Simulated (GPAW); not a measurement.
**Bands by layer and vacuum level of the (111) face of fcc Al (6-atom slab)**

Aim: the bands that angle-resolved photoemission would see on the (111) face of fcc Al (6-atom slab), and the vacuum level.

Measurements to set the runs against:
- Work function, clean Al(111): 4.24 eV (quoted literature experimental value). Quoted in “Microstructure, Corrosion and Mechanical Properties of TiC Particles/Al-5Mg Composite Fillers for Tungsten Arc Welding of 5083 Aluminum Alloy”, 2019, pmc:6766326.

Main program and level: GPAW 26.7.0; DFT, PBEsol, PAW datasets of GPAW, plane waves, scalar-relativistic.

This is a report of a sequence of runs, with most program output left out.

**1. The structure**

The structure is cubic, space group Fm-3m (No. 225). The conventional cell has a = 4.050 Å, b = 4.050 Å, c = 4.050 Å, α = 90.00°, β = 90.00°, γ = 90.00°. Nearest to Al lie 12 Al at 2.86 Å.

Structure file:

```
Al
1.0
     0.00000    2.02481    2.02481
     2.02481    0.00000    2.02481
     2.02481    2.02481    0.00000
Al
1
Direct
  0.00000 0.00000 0.00000
```

**2. The crystal that the slab is cut from**

The crystal itself, as given and without relaxation, is the reference for what the surface changes.

run.py

```python
import json
import numpy as np
from ase import Atoms
from ase.parallel import paropen
from gpaw import GPAW, PW, FermiDirac, Mixer, MixerDif, setup_paths

setup_paths.insert(0, '.')
atoms = Atoms(['Al'],
              cell=[[0.0, 2.024805, 2.024805], [2.024805, 0.0, 2.024805], [2.024805, 2.024805, 0.0]],
              scaled_positions=[[0.0, 0.0, 0.0]],
              pbc=(True, True, True))
params = dict(mode=PW(420),
              xc='PBEsol',
              kpts={'size': (10, 10, 10), 'gamma': True},
              occupations=FermiDirac(0.05),
              nbands=-4,
              maxiter=200,
              txt='gs.txt')
atoms.calc = calc = GPAW(**params)
atoms.get_potential_energy()
ef = calc.get_fermi_level()
nk, ns = len(calc.get_ibz_k_points()), calc.get_number_of_spins()
out = dict(free=atoms.get_potential_energy(force_consistent=True), ef=ef, nel=calc.get_number_of_electrons(), cell=atoms.cell[:], frac=atoms.get_scaled_positions(wrap=False),
           eig=[[calc.get_eigenvalues(k, s) for k in range(nk)] for s in range(ns)], forces=atoms.get_forces(apply_constraint=False))
with paropen('out.json', 'w') as f:
    json.dump(out, f, default=lambda a: a.tolist())
```

Started as:

```console
gpaw-setup -f PBEsol Al > setup.log
OMP_NUM_THREADS=1 mpirun -n 4 gpaw python run.py > run.log
```

It took 5.4 s on 4 MPI ranks of Arm Neoverse N1, shared host.

Numbers from this step:

```
free energy  : -4.067 eV
Fermi energy : 7.174 eV
```

**3. Relaxation**

System of this step: Al. The cell holds 6 atoms: 6 Al. Its edges and angles: a = 2.864 Å, b = 2.864 Å, c = 27.690 Å, α = 90.0°, β = 90.0°, γ = 60.0°. It derives from Al. How the cell was made: stoichiometric; both faces alike. Regions: L1, 1 atom (1 Al); L2, 1 atom (1 Al); L3, 1 atom (1 Al); mid, 1 atom (1 Al); rest, 2 atoms (2 Al). Vacuum lies along c.

Levels and vacuum steps follow bond lengths, so the atoms are relaxed first. 2 atoms are held to stand for the bulk.

run.py

```python
import json
import numpy as np
from ase import Atoms
from ase.parallel import paropen
from gpaw import GPAW, PW, FermiDirac, Mixer, MixerDif, setup_paths
from ase.constraints import FixAtoms
from ase.optimize import BFGS

setup_paths.insert(0, '.')
atoms = Atoms(['Al', 'Al', 'Al', 'Al', 'Al', 'Al'],
              cell=[[2.863507, 0.0, 0.0], [1.431753, 2.47987, 0.0], [0.0, 0.0, 27.690217]],
              scaled_positions=[[0.0, 0.0, 0.711089], [0.333333, 0.333333, 0.626654], [0.666667, 0.666667, 0.542218], [0.0, 0.0, 0.457782], [0.333333, 0.333333, 0.373346], [0.666667, 0.666667, 0.288911]],
              pbc=(True, True, True))
params = dict(mode=PW(420),
              xc='PBEsol',
              kpts={'size': (12, 12, 1), 'gamma': True},
              occupations=FermiDirac(0.05),
              nbands=-8,
              maxiter=200,
              txt='gs.txt',
              mixer=Mixer(0.05, 8, 80))
atoms.set_constraint(FixAtoms([2, 3]))
atoms.calc = calc = GPAW(**params)
opt = BFGS(atoms, trajectory='relax.traj', logfile='relax.log')
done = opt.run(fmax=0.03, steps=45)
atoms.get_potential_energy()
ef = calc.get_fermi_level()
nk, ns = len(calc.get_ibz_k_points()), calc.get_number_of_spins()
out = dict(free=atoms.get_potential_energy(force_consistent=True), ef=ef, nel=calc.get_number_of_electrons(), cell=atoms.cell[:], frac=atoms.get_scaled_positions(wrap=False),
           eig=[[calc.get_eigenvalues(k, s) for k in range(nk)] for s in range(ns)], forces=atoms.get_forces(apply_constraint=False), done=bool(done))
out['v'] = calc.get_electrostatic_potential().mean(axis=(0, 1))
with paropen('out.json', 'w') as f:
    json.dump(out, f, default=lambda a: a.tolist())
```

Elapsed: 4.2 min, on 4 MPI ranks.

Relaxation path:

| step | energy less that of the first step (eV) | largest force (eV/Å) |
| --- | --- | --- |
| 1 | 0.0000 | 0.1173 |
| 2 | -0.0004 | 0.1105 |
| 3 | -0.0047 | 0.0805 |
| 4 | -0.0049 | 0.0745 |
| 5 | -0.0061 | 0.0589 |
| 6 | -0.0065 | 0.0135 |

The atoms that moved most (Å):

| atom | dx | dy | dz | length |
| --- | --- | --- | --- | --- |
| Al6 | 0.000 | 0.000 | 0.061 | 0.061 |
| Al1 | 0.000 | 0.000 | -0.061 | 0.061 |
| Al5 | 0.000 | 0.000 | 0.052 | 0.052 |
| Al2 | 0.000 | 0.000 | -0.052 | 0.052 |

The relaxed structure:

```cif
data_structure
_symmetry_space_group_name_H-M 'P 1'
_symmetry_Int_Tables_number 1
_cell_length_a 2.8635
_cell_length_b 2.8635
_cell_length_c 27.6902
_cell_angle_alpha 90.000
_cell_angle_beta 90.000
_cell_angle_gamma 60.000
_cell_volume 196.63
loop_
_atom_site_label
_atom_site_type_symbol
_atom_site_fract_x
_atom_site_fract_y
_atom_site_fract_z
_atom_site_occupancy
Al1 Al 0.00000 0.00000 0.70890 1
Al2 Al 0.33333 0.33333 0.62479 1
Al3 Al 0.66667 0.66667 0.54222 1
Al4 Al 0.00000 0.00000 0.45778 1
Al5 Al 0.33333 0.33333 0.37521 1
Al6 Al 0.66667 0.66667 0.29110 1
```

Numbers from this step:

```yaml
free_energy: -23.68 eV
fermi_energy: 1.473 eV
work_function_upper_face: 4.210 eV
work_function_lower_face: 4.210 eV
```

The relaxation ends 1.1 meV an atom lower, with a reported largest force of 0.013 eV/Å.

**4. Bands by layer**

This is the main run. States are solved along the surface zone's path and weighed by where they lie along the normal, since photoemission sees the top layers.

run.py

```python
import json
import numpy as np
from ase import Atoms
from ase.parallel import paropen
from gpaw import GPAW, PW, FermiDirac, Mixer, MixerDif, setup_paths

setup_paths.insert(0, '.')
atoms = Atoms(['Al', 'Al', 'Al', 'Al', 'Al', 'Al'],
              cell=[[2.863507, 0.0, 0.0], [1.431753, 2.47987, 0.0], [0.0, 0.0, 27.690217]],
              scaled_positions=[[-0.0, -0.0, 0.708901], [0.333333, 0.333333, 0.62479], [0.666667, 0.666667, 0.542218], [0.0, 0.0, 0.457782], [0.333333, 0.333333, 0.375213], [0.666667, 0.666667, 0.291105]],
              pbc=(True, True, True))
params = dict(mode=PW(420),
              xc='PBEsol',
              kpts={'size': (18, 18, 1), 'gamma': True},
              occupations=FermiDirac(0.05),
              nbands=-8,
              maxiter=200,
              txt='gs.txt',
              mixer=Mixer(0.05, 8, 80))
atoms.calc = calc = GPAW(**params)
atoms.get_potential_energy()
ef = calc.get_fermi_level()
nk, ns = len(calc.get_ibz_k_points()), calc.get_number_of_spins()
out = dict(free=atoms.get_potential_energy(force_consistent=True), ef=ef, nel=calc.get_number_of_electrons(), cell=atoms.cell[:], frac=atoms.get_scaled_positions(wrap=False),
           eig=[[calc.get_eigenvalues(k, s) for k in range(nk)] for s in range(ns)], forces=atoms.get_forces(apply_constraint=False))
out['v'] = calc.get_electrostatic_potential().mean(axis=(0, 1))
out['site_potential'] = calc.get_atomic_electrostatic_potentials()
dos = calc.dos(shift_fermi_level=False)
e = ef + np.arange(-30, 12, 0.05)
out['e'], out['dos'] = e - ef, dos.raw_dos(e, width=0.15)
kpts = [[-0.333333, 0.333333, 0.0], [-0.366667, 0.316667, 0.0], [-0.4, 0.3, 0.0], [-0.433333, 0.283333, 0.0], ..., [-0.35, 0.3, 0.0]]  # list cut here
bands = calc.fixed_density(kpts=kpts, symmetry='off', txt='bands.txt', convergence={'bands': -2})
out['band_e'] = [[bands.get_eigenvalues(k, s) for k in range(len(kpts))] for s in range(ns)]
bands.write('bands.gpw', mode='all')
with paropen('out.json', 'w') as f:
    json.dump(out, f, default=lambda a: a.tolist())
```

Elapsed: 2.8 min, on 4 MPI ranks; 11 min of CPU time.

This step gave:

| Quantity | Value |
| --- | --- |
| free energy | -23.65 eV |
| Fermi energy | 1.553 eV |
| work function, upper face | 4.139 eV |
| work function, lower face | 4.139 eV |
| DOS at the Fermi level | 2.828 states/eV/cell |

A(k,E), total over k along the path and E. Zero: Fermi level.

Ten even steps from '_' (0.02 eV⁻¹) to '@' (4.95 eV⁻¹), each cell a mean:
```
++--====++--____..::..______..::..__::--::..::..__..--::::==
==--==**++--________::::::::::..______--..::::--++++++----++
..::====++..::______________________..::::--::::::....==::..
..--==++--__..::__________________..::::--::::..____..====::
**++++++--____..::______________....__..------....::==**==++
::==++==....____..::..______..::..____..----..--====--::==--
++**%%--__..______..::::::::::..______::--::::----::..::**++
%%##++....__::__________..__________......--::..__..::--++##
**%%--__::__..::__________________....__::----::::------==##
@@++....__..__....______________..::__..::--::::--------++%%
%%--....__..____..::__________..::____::__--------::--++==@@
==--::....__::____..::::::::::..____....__::==----++++--**++
::::::..::__..::______......______....__....++++++----**++..
__::..::__..__....______________..::____....--==--++****::__
__::--......____::::__________..::____..__..::********::____
__..::::..__::____..::......::::____........::++**==..______
____::..........______..::::..____..::__::::::::..__________
____::::....__::..________________::__......--______________
______::::....__::..__________..::____::..::::______________
______::::..::____::::..__..::::____::..::--________________
______..--::..::____..::::::..____....::::::________________
________::..::..::______________......::::..________________
```
Columns: k along the path (Å⁻¹) from 0 to 3.46; rows upwards: E (eV) from -7.7 to 1.19.

A(k,E), top over k along the path and E. Zero: Fermi level.

Values in eV⁻¹, 12 rows by 16 columns, each cell a mean:
```
0.76 0.85 0.87 0.14 0.16 0.37 0.32 0.35 0.30 0.13 0.57 0.35 0.44 0.61 0.65 0.79
0.37 0.80 0.57 0.30 0.07 0.06 0.13 0.09 0.05 0.22 0.48 0.52 0.45 0.29 0.48 0.39
0.87 0.91 0.37 0.09 0.33 0.09 0.05 0.05 0.23 0.24 0.34 0.53 0.37 0.44 0.89 0.82
0.86 0.89 0.22 0.18 0.09 0.35 0.37 0.38 0.22 0.06 0.38 0.52 0.56 0.52 0.35 0.90
1.31 0.43 0.23 0.25 0.11 0.05 0.08 0.06 0.05 0.26 0.19 0.52 0.42 0.43 0.57 1.08
1.07 0.31 0.20 0.17 0.31 0.14 0.05 0.07 0.29 0.19 0.26 0.49 0.54 0.52 0.71 1.21
0.48 0.28 0.24 0.26 0.10 0.30 0.37 0.36 0.16 0.22 0.17 0.42 0.76 0.80 0.89 0.74
0.27 0.36 0.26 0.14 0.31 0.08 0.07 0.06 0.20 0.22 0.24 0.26 0.84 1.02 0.83 0.12
0.07 0.44 0.23 0.27 0.12 0.35 0.33 0.35 0.24 0.15 0.25 0.33 0.62 0.51 0.12 0.03
0.02 0.33 0.33 0.22 0.26 0.07 0.11 0.08 0.12 0.30 0.24 0.40 0.19 0.06 0.03 0.02
0.01 0.15 0.40 0.26 0.22 0.34 0.18 0.26 0.34 0.18 0.32 0.41 0.05 0.02 0.02 0.01
0.01 0.03 0.40 0.29 0.24 0.10 0.27 0.18 0.12 0.28 0.37 0.21 0.02 0.01 0.01 0.01
```
Columns: k along the path (Å⁻¹) from 0 to 3.46; rows upwards: E (eV) from -7.7 to 1.19.

A(k,E), middle over k along the path and E. Zero: Fermi level.

Ten even steps from '_' (0.01 eV⁻¹) to '@' (1.88 eV⁻¹), each cell a mean:
```
--::======--______....________....__::::::..::..__..--..::--
::::--++==--________..::..::..________::......::====++::::--
....----++....______________________..::..::..::::....==..__
..::::==--____..__________________....::::::::..______==--..
==----++--______..______________....__::::::::..__..::==----
::--==++....____....__________....____..::::..::----::::----
++++%%--__..________..........________..--..::::::..__..++++
##****....__..______________________......::....____..::++**
==%%::__..____..__________________....__::--::....::::--==++
##**....__..__....______________....____..::::::::------++++
@@--....__..____....__________....____..__==::----::--==--@@
++::....____..____..::......::..____..____..------====::++##
::::..__..____..______......______....__..__++====::::==##..
__::....__..__....______________....____....----::--++%%::__
__--::......____....__________....____..__..::==++##%%::____
__..::....__..____..::......::..____........::##%%++::______
____::......__..______......________..__::..::::..__________
____::::....__..__________________..__......::..____________
______::::....__..______________..____::....--______________
______::......____....______....____::....--________________
______..::....::______........____........::________________
________--......::______________........::..________________
```
Columns: k along the path (Å⁻¹) from 0 to 3.46; rows upwards: E (eV) from -7.7 to 1.19.

Peaks of A(k,E) at the labelled points: for each region the eleven nearest the zero at most, each over 6 % of that point's highest, and the highest may be left out; weight and spread sum the levels within three half widths or 0.3 eV, so near peaks share levels. Peaks of the spectral function, the first 40 of 58 rows:

| point | weight on | E (eV) | A (1/eV) | weight near the peak | rms spread of levels (eV) |
| --- | --- | --- | --- | --- | --- |
| K | total | -3.18 | 7.096 | 5 | 0.209 |
| K | total | -2.74 | 6.494 | 5 | 0.232 |
| K | total | -1.86 | 5.521 | 3 | 0.1 |
| K | total | -1.4 | 2.962 | 3 | 0.217 |
| K | total | -0.68 | 4.543 | 2 | 0 |
| K | total | 0.8 | 4.786 | 3 | 0.137 |
| K | top | -3.18 | 1.693 | 1.501 | 0.211 |
| K | top | -2.74 | 2.565 | 1.725 | 0.213 |
| K | top | -1.86 | 1.732 | 0.992 | 0.105 |
| K | top | -1.4 | 0.911 | 0.882 | 0.218 |
| K | top | -0.68 | 1.715 | 0.762 | 0 |
| K | top | 0.8 | 1.784 | 1.091 | 0.134 |
| K | middle | -3.18 | 3.708 | 1.998 | 0.155 |
| K | middle | -2.76 | 1.372 | 2.193 | 0.202 |
| K | middle | -1.84 | 2.069 | 1.016 | 0.082 |
| K | middle | -1.4 | 1.139 | 1.236 | 0.216 |
| K | middle | -0.68 | 1.113 | 0.475 | 0 |
| K | middle | 0.8 | 1.218 | 0.819 | 0.142 |
| K | middle | 1.06 | 0.951 | 0.819 | 0.142 |
| Γ | total | -7.08 | 2.145 | 1 | 0 |
| Γ | total | -5.36 | 2.159 | 1 | 0 |
| Γ | total | -3.66 | 2.157 | 1 | 0 |
| Γ | total | -1.54 | 2.146 | 1 | 0 |
| Γ | total | 0.58 | 2.156 | 1 | 0 |
| Γ | top | -7.08 | 0.793 | 0.37 | 0 |
| Γ | top | -5.36 | 0.755 | 0.349 | 0 |
| Γ | top | -3.66 | 0.763 | 0.353 | 0 |
| Γ | top | -1.54 | 0.789 | 0.368 | 0 |
| Γ | top | 0.58 | 0.792 | 0.367 | 0 |
| Γ | middle | -7.08 | 0.559 | 0.26 | 0 |
| Γ | middle | -5.36 | 0.65 | 0.301 | 0 |
| Γ | middle | -3.66 | 0.631 | 0.293 | 0 |
| Γ | middle | -1.54 | 0.566 | 0.264 | 0 |
| Γ | middle | 0.58 | 0.562 | 0.262 | 0 |
| M | total | -5.08 | 4.709 | 3 | 0.211 |
| M | total | -4.62 | 4.617 | 2 | 0.032 |
| M | total | -3.78 | 3.996 | 2 | 0.059 |
| M | total | -3 | 2.538 | 1 | 0 |
| M | total | -2.48 | 2.45 | 1 | 0 |
| M | total | -1.32 | 2.734 | 2 | 0.14 |

(Continued in part 2 of 2.)

[Logs are printed without paths, hosts, clocks, repeated set-up lines and the standing remarks that a program may print on its own settings, such as how far it seeks lower states.]

[Hosts, paths, dates, database ids (printed as entryN), source tags and the programs' standing remarks are cut or masked in the printed files.]

[Maps of the electrostatic potential energy from the unnamed code leave out the sawtooth potential of an applied field or a dipole correction, so their vacuum need not be flat; work functions include it.]
